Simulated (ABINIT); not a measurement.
# Ca2Ge (Fm-3m): a self-consistent loop beyond G0W0, cycle by cycle

How far does self-consistency move the gap of Ca2Ge (Fm-3m)?

Method: LDA and many-body steps on it, plane waves, in ABINIT 10.8.3.

## (1) The starting structure

It takes space group Fm-3m (No. 225, cubic). Conventional cell: a = 7.187 Å, b = 7.187 Å, c = 7.187 Å, α = 90.00°, β = 90.00°, γ = 90.00°. Nearest to Ca lie 4 Ge at 3.11 Å. Ge has 8 Ca at 3.11 Å nearest. Farther neighbours are not listed.

The cell and positions are those that the Materials Project relaxed with its own functionals (PBE, PBE+U or r2SCAN), kept fixed.

## (2) Empty states on the mesh, 2×2×2 mesh, 59 bands

This step: ABINIT 10.8.3; DFT, LDA, plane waves, norm-conserving pseudopotentials.

The sums over transitions need many empty states on a uniform mesh; this step solves for them.

Input file run.abi:

```
acell 3*1.0 Angstrom
rprim 
  -0.000000000000 3.593705330000 3.593705330000
  3.593705330000 -0.000000000000 3.593705330000
  3.593705330000 3.593705330000 -0.000000000000
ntypat 2
znucl 20 32
natom 3
typat 1 1 2
xred 
  0.750000000000 0.750000000000 0.750000000000
  0.250000000000 0.250000000000 0.250000000000
  0.000000000000 0.000000000000 0.000000000000
pp_dirpath "pseudos"
pseudos "Ca.upf, Ge.upf"
ecut 35
ngkpt 2 2 2
nshiftk 1
shiftk 0 0 0
kptopt 1
chksymbreak 0
iscf -2
irdden 1
istwfk *1
nband 59
nbdbuf 4
tolwfr 1e-09
nstep 60
prtvol 0
indata_prefix "in"
outdata_prefix "out"
tmpdata_prefix "tmp"
```

Started as:

```
> OMP_NUM_THREADS=1 mpirun -n 4 abinit run.abi > log
```

Numbers of over 12 decimals in the logs are rounded to 6 here.

Output:

```text
.Version 10.8.3 of ABINIT. v10.8.2 released Aug 2026.

 Symmetries : space group Fm -3 m (#225); Bravais cF (face-center cubic)
[... echo of the input left out ...]
== DATASET  1 ==================================================================
-   mpi_nproc: 4, omp_nthreads: 1 (-1 if OMP is not activated)
-    --> not optimal distribution: autoparal keyword recommended in input file <--

--- !DatasetInfo
iteration_state: {dtset: 1, }
dimensions: {natom: 3, nkpt: 3, mband: 59, nsppol: 1, nspinor: 1, nspden: 1, mpw: 6230, }
cutoff_energies: {ecut:  35.0, pawecutdg:  -1.0, }
[...]
0.74219    0.81699    0.81699    0.81699    0.85671    0.85671    0.85671    0.88440
   0.88440    1.02532    1.02532    1.02532    1.04820    1.04820    1.04820    1.06743
   1.06798    1.06825    1.06901
 prteigrs : prtvol=0 or 1, do not print more k-points.

== END DATASET(S) ==============================================================
================================================================================

 -outvars: echo values of variables after computation  --------
            nband          59
             nkpt           3
          spgroup         225
 [... the other variables as echoed above ...]

 Calculation completed.
```

It took 17 s on 4 MPI ranks of Arm Neoverse V1, shared host; peak memory 0.3 GiB; 69 s of CPU time.

This step gave:

```
gap                                                           : 0.5483 eV
k of the valence top                                          : 0.5, 0.5, 0
k of the conduction bottom                                    : 0.5, 0.5, 0
least direct gap                                              : 0.5483 eV
k points computed                                             : 3
lowest point of the top converged band, above the valence top : 23.17 eV
```

On this mesh the gap is 0.548 eV.

The density comes from a self-consistent run that is not shown.

## (3) Screening, 2×2×2 mesh, 55 bands, screening to 87.1 eV

The RPA dielectric matrix is built and inverted for each q.

This step: RPA screening on LDA, plane waves, norm-conserving pseudopotentials.

Edit run.abi of step 2 so:

```diff
@@ -21,10 +21,11 @@
 chksymbreak 0
-iscf -2
-irdden 1
 istwfk *1
-nband 59
-nbdbuf 4
-tolwfr 1e-09
-nstep 60
-prtvol 0
+occopt 1
+irdwfk 1
+optdriver 3
+nband 55
+ecuteps 3.2
+inclvkb 2
+awtr 1
+symchi 1
 indata_prefix "in"
```

Output:

```text
.Version 10.8.3 of ABINIT. v10.8.2 released Aug 2026.

 Symmetries : space group Fm -3 m (#225); Bravais cF (face-center cubic)
[... echo of the input left out ...]
== DATASET  1 ==================================================================
-   mpi_nproc: 4, omp_nthreads: 1 (-1 if OMP is not activated)

--- !DatasetInfo
iteration_state: {dtset: 1, }
dimensions: {natom: 3, nkpt: 3, mband: 55, nsppol: 1, nspinor: 1, nspden: 1, mpw: 6230, }
cutoff_energies: {ecut:  35.0, pawecutdg:  -1.0, }
electrons: {nelect:   3.40000000E+01, charge:   0.00000000E+00, occopt:   1.00000000E+00, tsmear:   1.00000000E-02, }

 SCREENING: Calculation of the susceptibility and dielectric matrices

 Based on a program developped by R.W. Godby, V. Olevano, G. Onida, and L. Reining.
 Incorporated in ABINIT by V. Olevano, G.-M. Rignanese, and M. Torrent.
.Using double precision arithmetic ; gwpc =  8

[... cell and pseudopotentials left out ...]
--------------------------------------------------------------------------------

 ==== K-mesh for the wavefunctions ====
 Number of points in the irreducible wedge :     3
[... list of points left out ...]
 Together with 48 symmetry operations and time-reversal symmetry
 yields     8 points in the full Brillouin Zone.

 ==== Q-mesh for the screening function ====
 Number of points in the irreducible wedge :     3
[... list of points left out ...]
 Together with 48 symmetry operations and time-reversal symmetry
 yields     8 points in the full Brillouin Zone.

 setmesh: FFT mesh size selected  =    36x   36x   36
          total number of points  =        46656

 vcoul_init : cutoff-mode = AUXILIARY_FUNCTION
 q-points for optical limit:   1
     1)      0.000010    0.000020    0.000030

- screening: taking advantage of time-reversal symmetry
- Maximum band index for partially occupied states nbvw = 17
- Remaining bands to be divided among processors   nbcw = 38
- Number of bands treated by each node ~9

 Number of electrons calculated from density =   34.0000; Expected =   34.0000
 average of density, n =  0.054278
 r_s =    1.6384
 omega_plasma =   22.4734 [eV]

 calculating chi0 at frequencies [eV] :
  1    0.000000E+00    0.000000E+00
  2    0.000000E+00    2.247336E+01

--------------------------------------------------------------------------------
  q-point number  1        q = ( 0.000000, 0.000000, 0.000000) [r.l.u.]
--------------------------------------------------------------------------------
[... chi0 elements left out ...]
 For q-point:  0.000010 0.000020 0.000030
  dielectric constant =  63.6396
  dielectric constant without local fields =  84.3788

  Average fulfillment of the sum rule on Im[epsilon] for q-point    1 :     38.70  [%]
[... wings left out ...]
  q-point number  2        q = ( 0.500000, 0.000000, 0.000000) [r.l.u.]
--------------------------------------------------------------------------------
[... chi0 elements left out ...]
  Average fulfillment of the sum rule on Im[epsilon] for q-point    2 :     45.79  [%]

 [... 1 further q-points ...]
```

Run time: 5.5 s. Hardware: 4 MPI ranks; peak memory 0.53 GiB.

Numbers from this step:

| Item | Value |
| --- | --- |
| ε∞ with local fields, on this mesh, along the program's q direction | 63.64 |
| the same without local fields | 84.38 |
| plasma frequency | 22.47 eV |
| plane waves in the screening matrix | 169 |

Local fields lower ε∞ by 25 %. On a Γ-centred mesh this coarse the value itself is usually too large, while a short band sum pulls it down.

## (4) G0W0

The self-energy is evaluated for the states that the input lists, and the levels follow from it, in one-shot runs by the linearised quasiparticle equation.

This step: G0W0 on LDA, plane waves, norm-conserving pseudopotentials.

Edit run.abi of step 3 so:

```diff
@@ -24,8 +24,17 @@
 irdwfk 1
-optdriver 3
+optdriver 4
 nband 55
+gwcalctyp 0
+ecutsigx 35
+symsigma 1
+nkptgw 2
+kptgw 
+  0.5000000000 0.5000000000 0.0000000000
+  0.0000000000 0.0000000000 0.0000000000
+bdgw 
+  16 19
+  15 20
 ecuteps 3.2
-inclvkb 2
-awtr 1
-symchi 1
+irdscr 1
+ppmodel 1
 indata_prefix "in"
```

Output:

```text
.Version 10.8.3 of ABINIT. v10.8.2 released Aug 2026.

 Symmetries : space group Fm -3 m (#225); Bravais cF (face-center cubic)
[... echo of the input left out ...]
== DATASET  1 ==================================================================
-   mpi_nproc: 4, omp_nthreads: 1 (-1 if OMP is not activated)

--- !DatasetInfo
iteration_state: {dtset: 1, }
dimensions: {natom: 3, nkpt: 3, mband: 55, nsppol: 1, nspinor: 1, nspden: 1, mpw: 6230, }
cutoff_energies: {ecut:  35.0, pawecutdg:  -1.0, }
electrons: {nelect:   3.40000000E+01, charge:   0.00000000E+00, occopt:   1.00000000E+00, tsmear:   1.00000000E-02, }

 SIGMA: Calculation of the GW corrections

 Based on a program developped by R.W. Godby, V. Olevano, G. Onida, and L. Reining.
 Incorporated in ABINIT by V. Olevano, G.-M. Rignanese, and M. Torrent.
.Using double precision arithmetic ; gwpc =  8

[... cell and pseudopotentials left out ...]
--------------------------------------------------------------------------------

 ==== K-mesh for the wavefunctions ====
 Number of points in the irreducible wedge :     3
[... list of points left out ...]
 Together with 48 symmetry operations and time-reversal symmetry
 yields     8 points in the full Brillouin Zone.

 ==== Q-mesh for screening function ====
 Number of points in the irreducible wedge :     3
[... list of points left out ...]
 Together with 48 symmetry operations and time-reversal symmetry
 yields     8 points in the full Brillouin Zone.

 vcoul_init : cutoff-mode = AUXILIARY_FUNCTION
 q-points for optical limit:   1
     1)      0.000010    0.000020    0.000030
 setmesh: FFT mesh size selected  =    54x   54x   54
          total number of points  =       157464

 Number of electrons calculated from density =   34.0000; Expected =   34.0000
 average of density, n =  0.054278
 r_s =    1.6384
 omega_plasma =   22.4734 [eV]

 === KS Band Gaps ===
  >>>> For spin  1
   Minimum direct gap =   0.5482 [eV], located at k-point      :   0.5000  0.5000  0.0000
   Fundamental gap    =   0.5482 [eV], Top of valence bands at :   0.5000  0.5000  0.0000
                                       Bottom of conduction at :   0.5000  0.5000  0.0000
 SIGMA fundamental parameters:
 PLASMON POLE MODEL  1
 number of plane-waves for SigmaX                 6183
 number of plane-waves for SigmaC and W            169
 number of plane-waves for wavefunctions          6183
 number of bands                                    55
 number of independent spin polarizations            1
 number of spinorial components                      1
 number of k-points in IBZ                           3
 number of q-points in IBZ                           3
 number of symmetry operations                      48
 number of k-points in BZ                            8
 number of q-points in BZ                            8
 number of frequencies for dSigma/dE                 9
 frequency step for dSigma/dE [eV]                0.25
 number of omega for Sigma on real axis              0
 max omega for Sigma on real axis  [eV]           0.00
 zcut for avoiding poles [eV]                     0.10

 EPSILON^-1 parameters (SCR file):
 dimension of the eps^-1 matrix on file            169
 dimension of the eps^-1 matrix used               169
 number of plane-waves for wavefunctions          6183
 number of bands                                    55
 number of q-points in IBZ                           3
 number of frequencies                               2
 number of real frequencies                          1
 number of imag frequencies                          1

 matrix elements of self-energy operator (all in [eV])

 Perturbative Calculation

--- !SelfEnergy_ee
iteration_state: {dtset: 1, }
kpoint     : [   0.500,    0.500,    0.000, ]
spin       : 1
KS_gap     :    0.548
QP_gap     :    1.139
Delta_QP_KS:    0.591
data: !SigmaeeData |
     Band     E0 <VxcDFT>   SigX SigC(E0)      Z dSigC/dE  Sig(E)    E-E0       E
       16   3.440 -10.703 -12.366   1.777   0.773  -0.294 -10.615   0.088   3.528
       17   3.440 -10.703 -12.366   1.777   0.773  -0.294 -10.615   0.088   3.528
       18   3.988  -8.170  -3.892  -3.413   0.785  -0.273  -7.490   0.679   4.667
       19   5.084 -10.729  -5.225  -3.867   0.776  -0.289  -9.459   1.270   6.353

--- !SelfEnergy_ee
iteration_state: {dtset: 1, }
kpoint     : [   0.000,    0.000,    0.000, ]
spin       : 1
KS_gap     :    1.561
QP_gap     :    1.852
Delta_QP_KS:    0.291
data: !SigmaeeData |
     Band     E0 <VxcDFT>   SigX SigC(E0)      Z dSigC/dE  Sig(E)    E-E0       E
       15   3.044 -10.949 -11.991   1.525   0.771  -0.298 -10.577   0.372   3.416
       16   3.044 -10.949 -11.991   1.525   0.771  -0.298 -10.577   0.372   3.416
       17   3.044 -10.949 -11.991   1.525   0.771  -0.298 -10.577   0.372   3.416
       18   4.606  -9.138  -4.890  -3.404   0.785  -0.273  -8.475   0.663   5.269
       19   5.251 -11.827  -5.754  -4.051   0.771  -0.297 -10.269   1.558   6.810
       20   5.251 -11.827  -5.754  -4.051   0.771  -0.297 -10.269   1.558   6.810

== END DATASET(S) ==============================================================
================================================================================

 -outvars: echo values of variables after computation  --------
           etotal      0.0000000000E+00
            nband          55
             nkpt           3
          spgroup         225
 [... the other variables as echoed above ...]

 Calculation completed.
```

It took 4.3 s on 4 MPI ranks; peak memory 0.85 GiB.

Numbers from this step:

```
G0W0 gap on the points computed              : 1.139 eV
starting gap on the mesh                     : 0.5483 eV
k of the valence top                         : 0.5, 0.5, 0
k of the conduction bottom                   : 0.5, 0.5, 0
Z at the valence top                         : 0.773
Z at the conduction bottom                   : 0.785
least direct G0W0 gap on the computed points : 1.139 eV
```

The gap on the mesh goes from 0.55 eV to 1.14 eV, a correction of +0.59 eV.

## (5) Self-consistent COHSEX, cycle 1

This step: self-consistent COHSEX on LDA, plane waves, norm-conserving pseudopotentials.

Edit run.abi of step 4 so:

```diff
@@ -26,15 +26,16 @@
 nband 55
-gwcalctyp 0
+gwcalctyp 27
 ecutsigx 35
-symsigma 1
-nkptgw 2
+symsigma 0
+nkptgw 3
 kptgw 
+  0.0000000000 0.0000000000 0.0000000000
+  0.5000000000 0.0000000000 0.0000000000
   0.5000000000 0.5000000000 0.0000000000
-  0.0000000000 0.0000000000 0.0000000000
 bdgw 
-  16 19
-  15 20
+  14 26
+  14 26
+  14 26
 ecuteps 3.2
 irdscr 1
-ppmodel 1
 indata_prefix "in"
```

Output:

```text
.Version 10.8.3 of ABINIT. v10.8.2 released Aug 2026.

 Symmetries : space group Fm -3 m (#225); Bravais cF (face-center cubic)
[... echo of the input left out ...]
== DATASET  1 ==================================================================
-   mpi_nproc: 4, omp_nthreads: 1 (-1 if OMP is not activated)

--- !DatasetInfo
iteration_state: {dtset: 1, }
dimensions: {natom: 3, nkpt: 3, mband: 55, nsppol: 1, nspinor: 1, nspden: 1, mpw: 6230, }
cutoff_energies: {ecut:  35.0, pawecutdg:  -1.0, }
electrons: {nelect:   3.40000000E+01, charge:   0.00000000E+00, occopt:   1.00000000E+00, tsmear:   1.00000000E-02, }

 SIGMA: Calculation of the GW corrections

 Based on a program developped by R.W. Godby, V. Olevano, G. Onida, and L. Reining.
 Incorporated in ABINIT by V. Olevano, G.-M. Rignanese, and M. Torrent.
.Using double precision arithmetic ; gwpc =  8

[... cell and pseudopotentials left out ...]
--------------------------------------------------------------------------------

 ==== K-mesh for the wavefunctions ====
 Number of points in the irreducible wedge :     3
[... list of points left out ...]
 Together with 48 symmetry operations and time-reversal symmetry
 yields     8 points in the full Brillouin Zone.

 ==== Q-mesh for screening function ====
 Number of points in the irreducible wedge :     3
[... list of points left out ...]
 Together with 48 symmetry operations and time-reversal symmetry
 yields     8 points in the full Brillouin Zone.

 vcoul_init : cutoff-mode = AUXILIARY_FUNCTION
 q-points for optical limit:   1
     1)      0.000010    0.000020    0.000030
 setmesh: FFT mesh size selected  =    54x   54x   54
          total number of points  =       157464

 Number of electrons calculated from density =   34.0000; Expected =   34.0000
[...]
--- !SelfEnergy_ee
iteration_state: {dtset: 1, }
kpoint     : [   0.500,    0.000,    0.000, ]
spin       : 1
KS_gap     :    2.469
QP_gap     :    3.894
Delta_QP_KS:    1.425
data: !SigmaeeData |
     Band     E_DFT   <VxcDFT>   E(N-1)  <Hhartree>   SigX  SigC[E(N-1)]    Z     dSigC/dE  Sig[E(N)]  DeltaE  E(N)_pert E(N)_diago
[...]
--- !SelfEnergy_ee
iteration_state: {dtset: 1, }
kpoint     : [   0.500,    0.500,    0.000, ]
spin       : 1
KS_gap     :    0.548
QP_gap     :    1.646
Delta_QP_KS:    1.098
data: !SigmaeeData |
     Band     E_DFT   <VxcDFT>   E(N-1)  <Hhartree>   SigX  SigC[E(N-1)]    Z     dSigC/dE  Sig[E(N)]  DeltaE  E(N)_pert E(N)_diago
[...]
25     8.686   -16.168     8.686    24.854    -8.115    -6.924     1.000     0.000   -15.039     1.130     9.815     9.815
       26     9.110   -15.882     9.110    24.992    -8.111    -6.786     1.000     0.000   -14.897     0.985    10.095    10.115

 New Fermi energy :        9.802433E-02 Ha ,    2.667378E+00 eV

 === QP Band Gaps ===
  >>>> For spin  1
   Minimum direct gap =   1.6532 [eV], located at k-point      :   0.5000  0.5000  0.0000
   Fundamental gap    =   1.5342 [eV], Top of valence bands at :   0.5000  0.0000  0.0000
                                       Bottom of conduction at :   0.5000  0.5000  0.0000

 writing QP data on file : out_QPS

 Convergence of QP corrections
 >>>>> For spin  1 <<<<<
.  kptgw no:  1; Maximum DeltaE = (   0.000   0.000) for band index:  1
.  kptgw no:  2; Maximum DeltaE = (  -2.008   0.000) for band index:  1
.  kptgw no:  3; Maximum DeltaE = (  -1.976   0.000) for band index:  1

== END DATASET(S) ==============================================================
================================================================================

 -outvars: echo values of variables after computation  --------
           etotal      0.0000000000E+00
            nband          55
             nkpt           3
          spgroup         225
 [... the other variables as echoed above ...]

 Calculation completed.
```

The job ended after 8.7 s (4 MPI ranks; peak memory 1.2 GiB).

Numbers from this step:

```yaml
quasiparticle_gap_on_the_points_computed: 1.534 eV
gap_of_the_density_functional_on_the_mesh: 0.5483 eV
k_of_the_valence_top: 0.5, 0, 0
k_of_the_conduction_bottom: 0.5, 0.5, 0
z_at_the_valence_top: 1
z_at_the_conduction_bottom: 1
least_direct_quasiparticle_gap_on_the_computed_points: 1.653 eV
```

Against G0W0 in ABINIT (2×2×2 mesh, 55 bands, screening to 87.1 eV, Godby-Needs plasmon pole), the gap moves by +0.395 eV.

(Part 1 of 2 ends here.)

[Paths, hosts, dates, memory and timing lines, banners, echoed tables and standing remarks are left out of the program output.]

[Logs are printed without paths, hosts, clocks, repeated set-up lines and the standing remarks that a program may print on its own settings, such as how far it seeks lower states.]

[Runs of the session that timed out or met a known fault of the program may be left out.]

[Hosts, paths, dates, database ids (printed as entryN), source tags and the programs' standing remarks are cut or masked in the printed files.]

[G0W0 gaps are taken among the corrected bands and points alone; a level outside them can change the order at an edge.]

[Where the unnamed code stands beside ABINIT at settings called matched, ABINIT's density can come from a denser mesh and the files from another edition; pairs whose starting gaps differed by over 0.03 eV were left out, so agreement reads better than it is.]
